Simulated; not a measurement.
## The vacancy V_Ga in GaN (P6_3mc) at charge 0

One charge state (0) of a vacancy in GaN (P6_3mc), run in a cell of 72 host atoms with 1 Ga taken out.

Method: plane-wave PAW DFT, r2SCAN and HSE06; relaxation and single points of a defect supercell.

This is a report of a sequence of runs, with most program output left out.

## (1) Set-up

The cell holds 71 atoms: 35 Ga and 36 N. Its edges and angles: a = 9.550 Å, b = 9.550 Å, c = 10.368 Å, α = 90.0°, β = 90.0°, γ = 120.0°. It derives from GaN (space group P6_3mc). Nearest the centre at fractional (0.444, 0.556, 0.500): N11 at 1.95 Å, N42 at 1.95 Å, N34 at 1.95 Å, N39 at 1.95 Å, Ga13 at 3.18 Å, Ga44 at 3.18 Å, Ga36 at 3.18 Å, Ga9 at 3.18 Å.

As a file:

```xyz
71
Lattice="9.5498 0.0000 0.0000 -4.7749 8.2704 0.0000 0.0000 0.0000 10.3677" Properties=species:S:1:pos:R:3 pbc="T T T"
Ga    1.5916    0.9189    2.5873
Ga    0.0000    1.8378    5.1792
N     1.5916    0.9189    4.5405
N     0.0000    1.8378    1.9486
Ga    1.5916    0.9189    7.7711
Ga    0.0000    1.8378   10.3630
N     1.5916    0.9189    9.7243
N     0.0000    1.8378    7.1324
Ga    0.0000    3.6757    2.5873
Ga   -1.5917    4.5947    5.1792
N     0.0000    3.6757    4.5405
N    -1.5917    4.5947    1.9486
Ga    0.0000    3.6757    7.7711
Ga   -1.5917    4.5947   10.3630
N     0.0000    3.6757    9.7243
N    -1.5917    4.5947    7.1324
Ga   -1.5917    6.4325    2.5873
Ga   -3.1833    7.3515    5.1792
N    -1.5917    6.4325    4.5405
N    -3.1833    7.3515    1.9486
Ga   -1.5917    6.4325    7.7711
Ga   -3.1833    7.3515   10.3630
N    -1.5917    6.4325    9.7243
N    -3.1833    7.3515    7.1324
Ga    4.7750    0.9189    2.5873
Ga    3.1832    1.8378    5.1792
N     4.7750    0.9189    4.5405
N     3.1832    1.8378    1.9486
Ga    4.7750    0.9189    7.7711
Ga    3.1832    1.8378   10.3630
N     4.7750    0.9189    9.7243
N     3.1832    1.8378    7.1324
Ga    3.1833    3.6757    2.5873
N     3.1833    3.6757    4.5405
N     1.5916    4.5947    1.9486
Ga    3.1833    3.6757    7.7711
Ga    1.5916    4.5947   10.3630
N     3.1833    3.6757    9.7243
N     1.5916    4.5947    7.1324
Ga    1.5917    6.4325    2.5873
Ga    0.0000    7.3515    5.1792
N     1.5917    6.4325    4.5405
N     0.0000    7.3515    1.9486
Ga    1.5917    6.4325    7.7711
Ga    0.0000    7.3515   10.3630
N     1.5917    6.4325    9.7243
N     0.0000    7.3515    7.1324
Ga    7.9582    0.9189    2.5873
Ga    6.3666    1.8378    5.1792
N     7.9582    0.9189    4.5405
N     6.3666    1.8378    1.9486
Ga    7.9582    0.9189    7.7711
Ga    6.3666    1.8378   10.3630
N     7.9582    0.9189    9.7243
N     6.3666    1.8378    7.1324
Ga    6.3666    3.6757    2.5873
Ga    4.7749    4.5947    5.1792
N     6.3666    3.6757    4.5405
N     4.7749    4.5947    1.9486
Ga    6.3666    3.6757    7.7711
Ga    4.7749    4.5947   10.3630
N     6.3666    3.6757    9.7243
N     4.7749    4.5947    7.1324
Ga    4.7749    6.4325    2.5873
Ga    3.1833    7.3515    5.1792
N     4.7749    6.4325    4.5405
N     3.1833    7.3515    1.9486
Ga    4.7749    6.4325    7.7711
Ga    3.1833    7.3515   10.3630
N     4.7749    6.4325    9.7243
N     3.1833    7.3515    7.1324
```

Screening for the image-charge correction: ε∞ = (5.83, 5.83, 6.02), ε0 = (10.10, 10.10, 11.19), computed on the host (DFPT, PBEsol).

The cell's shortest repeat is 9.5 Å.

Spin is on, and the cell's moment is fixed at 3 μB.

## (2) Relaxing the atoms, r2SCAN

Each atom starts 0.05 Å or so off its site in a random direction: a symmetric start keeps its symmetry, and would miss off-centre moves and Jahn–Teller distortions. Forces are taken at one point at (¼, ¼, ¼). The moment is locked at 3 μB to get this spin state; other moments, where tried, are runs of their own.

q0_M3.relax/input.yaml reads:

```yaml
crystal:
  lattice:
    - [3.18327261, 0.0, 0.0]
    - [-1.5916363, 2.75679494, 0.0]
    - [0.0, 0.0, 5.18383173]
  atoms:
    - { symbol: Ga, position: [0.666667, 0.333333, 0.499106] }
    - { symbol: Ga, position: [0.333333, 0.666667, 0.999106] }
    - { symbol: "N", position: [0.666667, 0.333333, 0.875894] }
    - { symbol: "N", position: [0.333333, 0.666667, 0.375894] }
  supercell: [3, 3, 2]
  defects: [{ vacancy: 33 }]
basis:
  ecutwfc: 500
  xc_grid: 2
hamiltonian:
  xc: r2scan
  pseudopotentials: { kind: paw, paw: { folder: soft_1 } }
kpoints:
  mp_grid: { grid: [1, 1, 1], shift: [0.25, 0.25, 0.25] }
magnetization:
  spin_polarized: true
  initial_magnetization: 3
  spin_locking: { lock_magnetization: hard }
scf:
  occupations: { method: fixed }
  max_iter: 80
output:
  forces: true
  charged_corrections:
    epsilon: [5.83, 5.83, 6.02]
    static_epsilon: [10.1, 10.1, 11.19]
    defect_position: [0.444444, 0.555556, 0.499553]
relax:
  f_tol: 0.02
  max_steps: 60
  random_displacement: { amplitude: 0.05, seed: 3555 }
checkpoint:
  write: "../q0_M3.relax.run"
  compress: false
  write_wavefunctions: true
  write_every: 100000
```

Command:

```bash
$ dft run input.yaml --threads 32 --pin off --max-ram 84787MiB --backend cuda --events-out ev --progress --plain --runs-dir out --max-vram 78GiB
```

The job ended after 10 s (1 × NVIDIA GB200 with 32 threads of Arm Neoverse V2, shared host; peak memory 2.3 GiB).

The steps of the relaxation:

```csv
step,energy less that of the first step (eV),largest force component (eV/Å)
1,0.0000,1.9651
2,-1.7420,0.8697
3,-2.2541,0.1618
4,-2.2553,0.1285
5,-2.2642,0.0331
6,-2.2645,0.0179
```

The atoms that moved most (Å, from the sites as typed, ahead of the random displacement, the mean shift of all atoms taken out):

```csv
atom,dx,dy,dz,length
N11,-0.173,-0.093,-0.069,0.209
N42,-0.006,0.194,-0.069,0.206
N39,0.005,-0.004,0.185,0.185
N34,0.098,-0.057,-0.035,0.119
Ga10,-0.014,0.030,0.021,0.039
Ga41,-0.030,-0.004,0.020,0.037
Ga36,0.026,-0.015,-0.017,0.034
Ga9,0.017,0.005,-0.027,0.033
```

The largest force component ends at 0.0179 eV/Å, within the tolerance of 0.02 eV/Å. The energy fell by 2.26 eV, counted from the randomly displaced start.

The atoms nearest to the centre after the run:

```csv
atom,distance (Å)
N34,2.062
N39,2.139
N42,2.153
N11,2.154
Ga26,3.158
Ga57,3.158
Ga33,3.160
Ga13,3.176
Ga44,3.179
Ga36,3.181
Ga9,3.189
Ga40,3.191
Ga65,3.194
Ga2,3.195
Ga41,3.198
Ga10,3.199
```

## (3) Single point on the relaxed structure

The relaxed structure is kept and the sampling changed to a 2×2×2 shifted mesh. This run also reports how far each state near the gap is spread, and the spin density at the nuclei.

The sampling is now a 2×2×2 shifted mesh.

q0_M3.semi/input.yaml reads:

```yaml
crystal:
  checkpoint: "../q0_M3.relax.run"
  host: checkpoint
basis:
  ecutwfc: 500
  xc_grid: 2
hamiltonian:
  xc: r2scan
  pseudopotentials: { kind: paw, paw: { folder: soft_1 } }
kpoints:
  mp_grid: { grid: [2, 2, 2], shift: [0.5, 0.5, 0.5] }
magnetization:
  spin_polarized: true
  initial_magnetization: 3
  spin_locking: { lock_magnetization: hard }
scf:
  occupations: { method: fermi_dirac, width: 0.01 }
  max_iter: 80
output:
  forces: true
  charged_corrections:
    epsilon: [5.83, 5.83, 6.02]
    static_epsilon: [10.1, 10.1, 11.19]
    defect_position: [0.444444, 0.555556, 0.499553]
  eigenvalues: true
  eigenstates: { localisation: true }
  efg: {}
checkpoint:
  read: "../q0_M3.relax.run"
  write: "../q0_M3.semi.run"
  compress: false
  write_wavefunctions: false
  write_every: 100000
```

Wall time 9.3 s (1 × NVIDIA GB200 with 32 threads); peak memory 2.3 GiB.

Under r2SCAN at a 2×2×2 shifted mesh the largest force component on this structure is 0.14 eV/Å, so it isn't at rest in these settings.

From eigenstates.tsv, first k-point; energies on the run's zero. The participation number counts the atoms that a state is spread over, of 71; bands count from 0.

```csv
spin,band,energy (eV),occupation,participation,largest share on,share
down,310,8.494,1.00,42.3,N38,0.05
down,311,8.531,1.00,42.8,N34,0.05
down,312,8.564,1.00,44.0,N59,0.04
down,313,8.734,1.00,46.1,N7,0.03
down,314,8.795,1.00,46.6,N67,0.03
down,315,9.178,1.00,7.9,N34,0.28
down,316,9.853,0.00,7.2,N11,0.22
down,317,10.205,0.00,5.9,N39,0.34
down,318,10.312,0.00,6.1,N11,0.26
down,319,13.101,0.00,67.6,N24,0.02
down,320,13.847,0.00,59.5,N62,0.03
up,313,8.459,1.00,41.0,N50,0.05
up,314,8.495,1.00,42.9,N12,0.04
up,315,8.534,1.00,42.3,N28,0.04
up,316,8.589,1.00,30.4,N34,0.12
up,317,8.757,1.00,47.4,N59,0.03
up,318,8.816,1.00,41.5,N34,0.06
up,319,13.034,0.00,68.0,N24,0.02
up,320,13.806,0.00,59.6,N62,0.03
up,321,13.856,0.00,57.8,N35,0.04
up,322,14.138,0.00,61.9,Ga52,0.03
up,323,14.174,0.00,60.8,Ga22,0.03
```

Under r2SCAN at the first k-point of a 2×2×2 shifted mesh, the highest filled state is spin down, spread over 8 of 71 atoms, and the lowest empty one, 0.68 eV above it, is spin down, spread over 7 of 71 atoms.

The largest moments in the atoms' spheres: N11 0.54, N42 0.53, N39 0.53, N34 0.39, N27 0.07, N58 0.07 μB.

Isotropic hyperfine couplings from the contact spin densities (Fermi contact term with core polarisation, no dipolar part), the largest:

```csv
atom,isotope,distance from the centre (Å),contact spin density (e/Å³),A (MHz)
Ga10,69Ga,3.20,-0.718,-38.2
Ga41,69Ga,3.20,-0.717,-38.1
Ga2,69Ga,3.19,-0.667,-35.5
Ga65,69Ga,3.19,-0.664,-35.3
Ga9,69Ga,3.19,-0.636,-33.8
Ga40,69Ga,3.19,-0.634,-33.7
Ga13,69Ga,3.18,-0.620,-33.0
Ga44,69Ga,3.18,-0.617,-32.8
Ga36,69Ga,3.18,-0.607,-32.3
Ga26,69Ga,3.16,-0.597,-31.7
```

## (4) Relaxing the atoms, HSE06

A change of functional changes the forces, most of all where a carrier localises, so the structure is relaxed again under HSE06.

The sampling is now one point at (¼, ¼, ¼).

q0_M3.hrelax/input.yaml reads:

```yaml
crystal:
  checkpoint: "../q0_M3.relax.run"
  host: checkpoint
basis:
  ecutwfc: 420
  xc_grid: 2
hamiltonian:
  xc: hse06
  pseudopotentials: { kind: paw, paw: { folder: soft_1 } }
kpoints:
  mp_grid: { grid: [1, 1, 1], shift: [0.25, 0.25, 0.25] }
magnetization:
  spin_polarized: true
  initial_magnetization: 3
  spin_locking: { lock_magnetization: hard }
scf:
  occupations: { method: fixed }
  max_iter: 80
output:
  forces: true
  charged_corrections:
    epsilon: [5.83, 5.83, 6.02]
    static_epsilon: [10.1, 10.1, 11.19]
    defect_position: [0.444444, 0.555556, 0.499553]
relax:
  f_tol: 0.03
  max_steps: 40
  escape_saddle: false
checkpoint:
  write: "../q0_M3.hrelax.run"
  compress: false
  write_wavefunctions: true
  write_every: 100000
```

It took 47 s on 1 × NVIDIA GB200 with 32 threads; peak memory 2.8 GiB.

Step by step:

```csv
step,energy less that of the first step (eV),largest force component (eV/Å)
1,0.0000,0.1796
2,-0.0087,0.1238
3,-0.0196,0.1019
4,-0.0213,0.0338
5,-0.0215,0.0048
```

The atoms that moved most (Å):

```csv
atom,dx,dy,dz,length
N34,-0.043,0.025,0.019,0.053
N39,0.000,0.000,0.044,0.044
Ga26,0.005,0.024,-0.014,0.028
Ga57,-0.018,-0.016,-0.013,0.028
Ga33,0.002,-0.001,0.028,0.028
Ga13,-0.016,-0.011,0.013,0.024
Ga44,0.002,0.020,0.012,0.023
N42,0.001,0.021,-0.009,0.022
```

The largest force component ends at 0.0048 eV/Å, within the tolerance of 0.03 eV/Å. The energy fell by 0.02 eV.

The atoms nearest to the centre after the run:

```csv
atom,distance (Å)
N34,2.010
N11,2.173
N42,2.176
N39,2.183
Ga33,3.139
Ga26,3.139
Ga57,3.140
Ga36,3.198
Ga13,3.198
Ga44,3.201
Ga2,3.201
Ga65,3.203
Ga9,3.204
Ga40,3.206
Ga10,3.211
Ga41,3.212
```

## (5) Single point on the relaxed structure

This run also reports how far each state near the gap is spread, and the spin density at the nuclei.

q0_M3.hyb/input.yaml reads:

```yaml
crystal:
  checkpoint: "../q0_M3.hrelax.run"
  host: checkpoint
basis:
  ecutwfc: 420
  xc_grid: 2
hamiltonian:
  xc: hse06
  pseudopotentials: { kind: paw, paw: { folder: soft_1 } }
kpoints:
  mp_grid: { grid: [1, 1, 1], shift: [0.25, 0.25, 0.25] }
magnetization:
  spin_polarized: true
  initial_magnetization: 3
  spin_locking: { lock_magnetization: hard }
scf:
  occupations: { method: fermi_dirac, width: 0.01 }
  max_iter: 80
output:
  forces: true
  charged_corrections:
    epsilon: [5.83, 5.83, 6.02]
    static_epsilon: [10.1, 10.1, 11.19]
    defect_position: [0.444444, 0.555556, 0.499553]
  eigenvalues: true
  eigenstates: { localisation: true }
  efg: {}
checkpoint:
  read: "../q0_M3.hrelax.run"
  write: "../q0_M3.hyb.run"
  compress: false
  write_wavefunctions: false
  write_every: 100000
```

Elapsed: 17 s, on 1 × NVIDIA GB200 with 32 threads; peak memory 2.8 GiB.

Under HSE06 at one point at (¼, ¼, ¼), the highest filled state is spin down, spread over 4 of 71 atoms, and the lowest empty one, 1.40 eV above it, is spin down, spread over 6 of 71 atoms.

The largest moments in the atoms' spheres: N39 0.60, N11 0.60, N42 0.59, N34 0.22, N58 0.06, N27 0.06 μB.

Contact couplings A = (2/3) μ0 ge μB gN μN ρs / (2S h), for each element's most abundant magnetic isotope:

```csv
atom,isotope,distance from the centre (Å),contact spin density (e/Å³),A (MHz)
Ga10,69Ga,3.21,-0.784,-41.7
Ga41,69Ga,3.21,-0.774,-41.1
Ga13,69Ga,3.20,-0.651,-34.6
Ga44,69Ga,3.20,-0.636,-33.8
Ga40,69Ga,3.21,-0.624,-33.1
```

From the caveats of place-levels on the HSE06 run of this state at one point at (¼, ¼, ¼), each cut to its opening words:

- charge 0 (3 μB): flagged: gap may close across zone
- charge 0 (3 μB): flagged: stability check not made

## (6) Summary of results

| Item | Value |
| --- | --- |
| charge | 0 |
| total moment | 3.00 μB, locked in the input |
| energy gained in the first finished relaxation of this state as set up | 2.26 eV, from the randomly displaced start |
| largest displacement from the ideal sites (HSE06) | 0.23 Å, counted against the far atoms |
| atoms nearest to the centre (HSE06) | N 2.01, N 2.17, N 2.18, N 2.18, Ga 3.14, Ga 3.14, Ga 3.14, Ga 3.20, Ga 3.20 Å |
| highest filled state at the first k-point (r2SCAN, 2×2×2 shifted mesh) | spin down, spread over 8 of 71 atoms |
| lowest empty state at the first k-point (r2SCAN, 2×2×2 shifted mesh) | 0.68 eV above it, spin down, spread over 7 of 71 atoms |
| largest moment in an atom's sphere (r2SCAN, 2×2×2 shifted mesh) | 0.54 μB on N11, 2.2 Å from the centre; 2 others come within a tenth of that |
| largest contact hyperfine coupling (r2SCAN, 2×2×2 shifted mesh) | -38 MHz (69Ga, Ga10) |
| highest filled state at the first k-point (HSE06, one point at (¼, ¼, ¼)) | spin down, spread over 4 of 71 atoms |
| lowest empty state at the first k-point (HSE06, one point at (¼, ¼, ¼)) | 1.40 eV above it, spin down, spread over 6 of 71 atoms |
| largest moment in an atom's sphere (HSE06, one point at (¼, ¼, ¼)) | 0.60 μB on N39, 2.2 Å from the centre; 2 others come within a tenth of that |
| largest contact hyperfine coupling (HSE06, one point at (¼, ¼, ¼)) | -42 MHz (69Ga, Ga10) |

At charge 0 the cell relaxes by 2.26 eV from its start (a figure that depends in part on that start) in its first finished relaxation; after the last one (HSE06) atoms stand up to 0.23 Å from the ideal sites; at the first k-point (r2SCAN, 2×2×2 shifted mesh) the highest filled state is spread over 8 of 71 atoms and the lowest empty one lies 0.68 eV above it. place-levels (HSE06) holds charge 0 at 3 μB (lowest) and 1 μB (0.04 eV over the lowest), and puts (+1/0) at 0.64 eV and (0/−1) at 1.33 eV above the valence top, with a gap of 3.20 eV. The energy fell by 2.265 eV from the randomly displaced start; against the sites as typed, N11 ends farthest off, by 0.21 Å, once the mean shift is taken out. Under r2SCAN at a 2×2×2 shifted mesh the largest force component on this structure is 0.14 eV/Å, so it isn't at rest in these settings. Under HSE06, from the first step to the last the energy fell by 0.021 eV, and the largest move was 0.05 Å (N34). What this leaves open (HSE06 results): one k-point off the zone centre stands for the whole zone.

[Logs are printed without paths, hosts, clocks, repeated set-up lines and the standing remarks that a program may print on its own settings, such as how far it seeks lower states.]

[Hosts, paths, dates, database ids (printed as entryN), source tags and the programs' standing remarks are cut or masked in the printed files.]

[A defect's name tells the site on which it was built; relaxed atoms can leave that site.]

[For some hosts the program warned that the k-mesh of the response run may be too coarse for force constants and the static dielectric constant; such warnings are not shown here.]
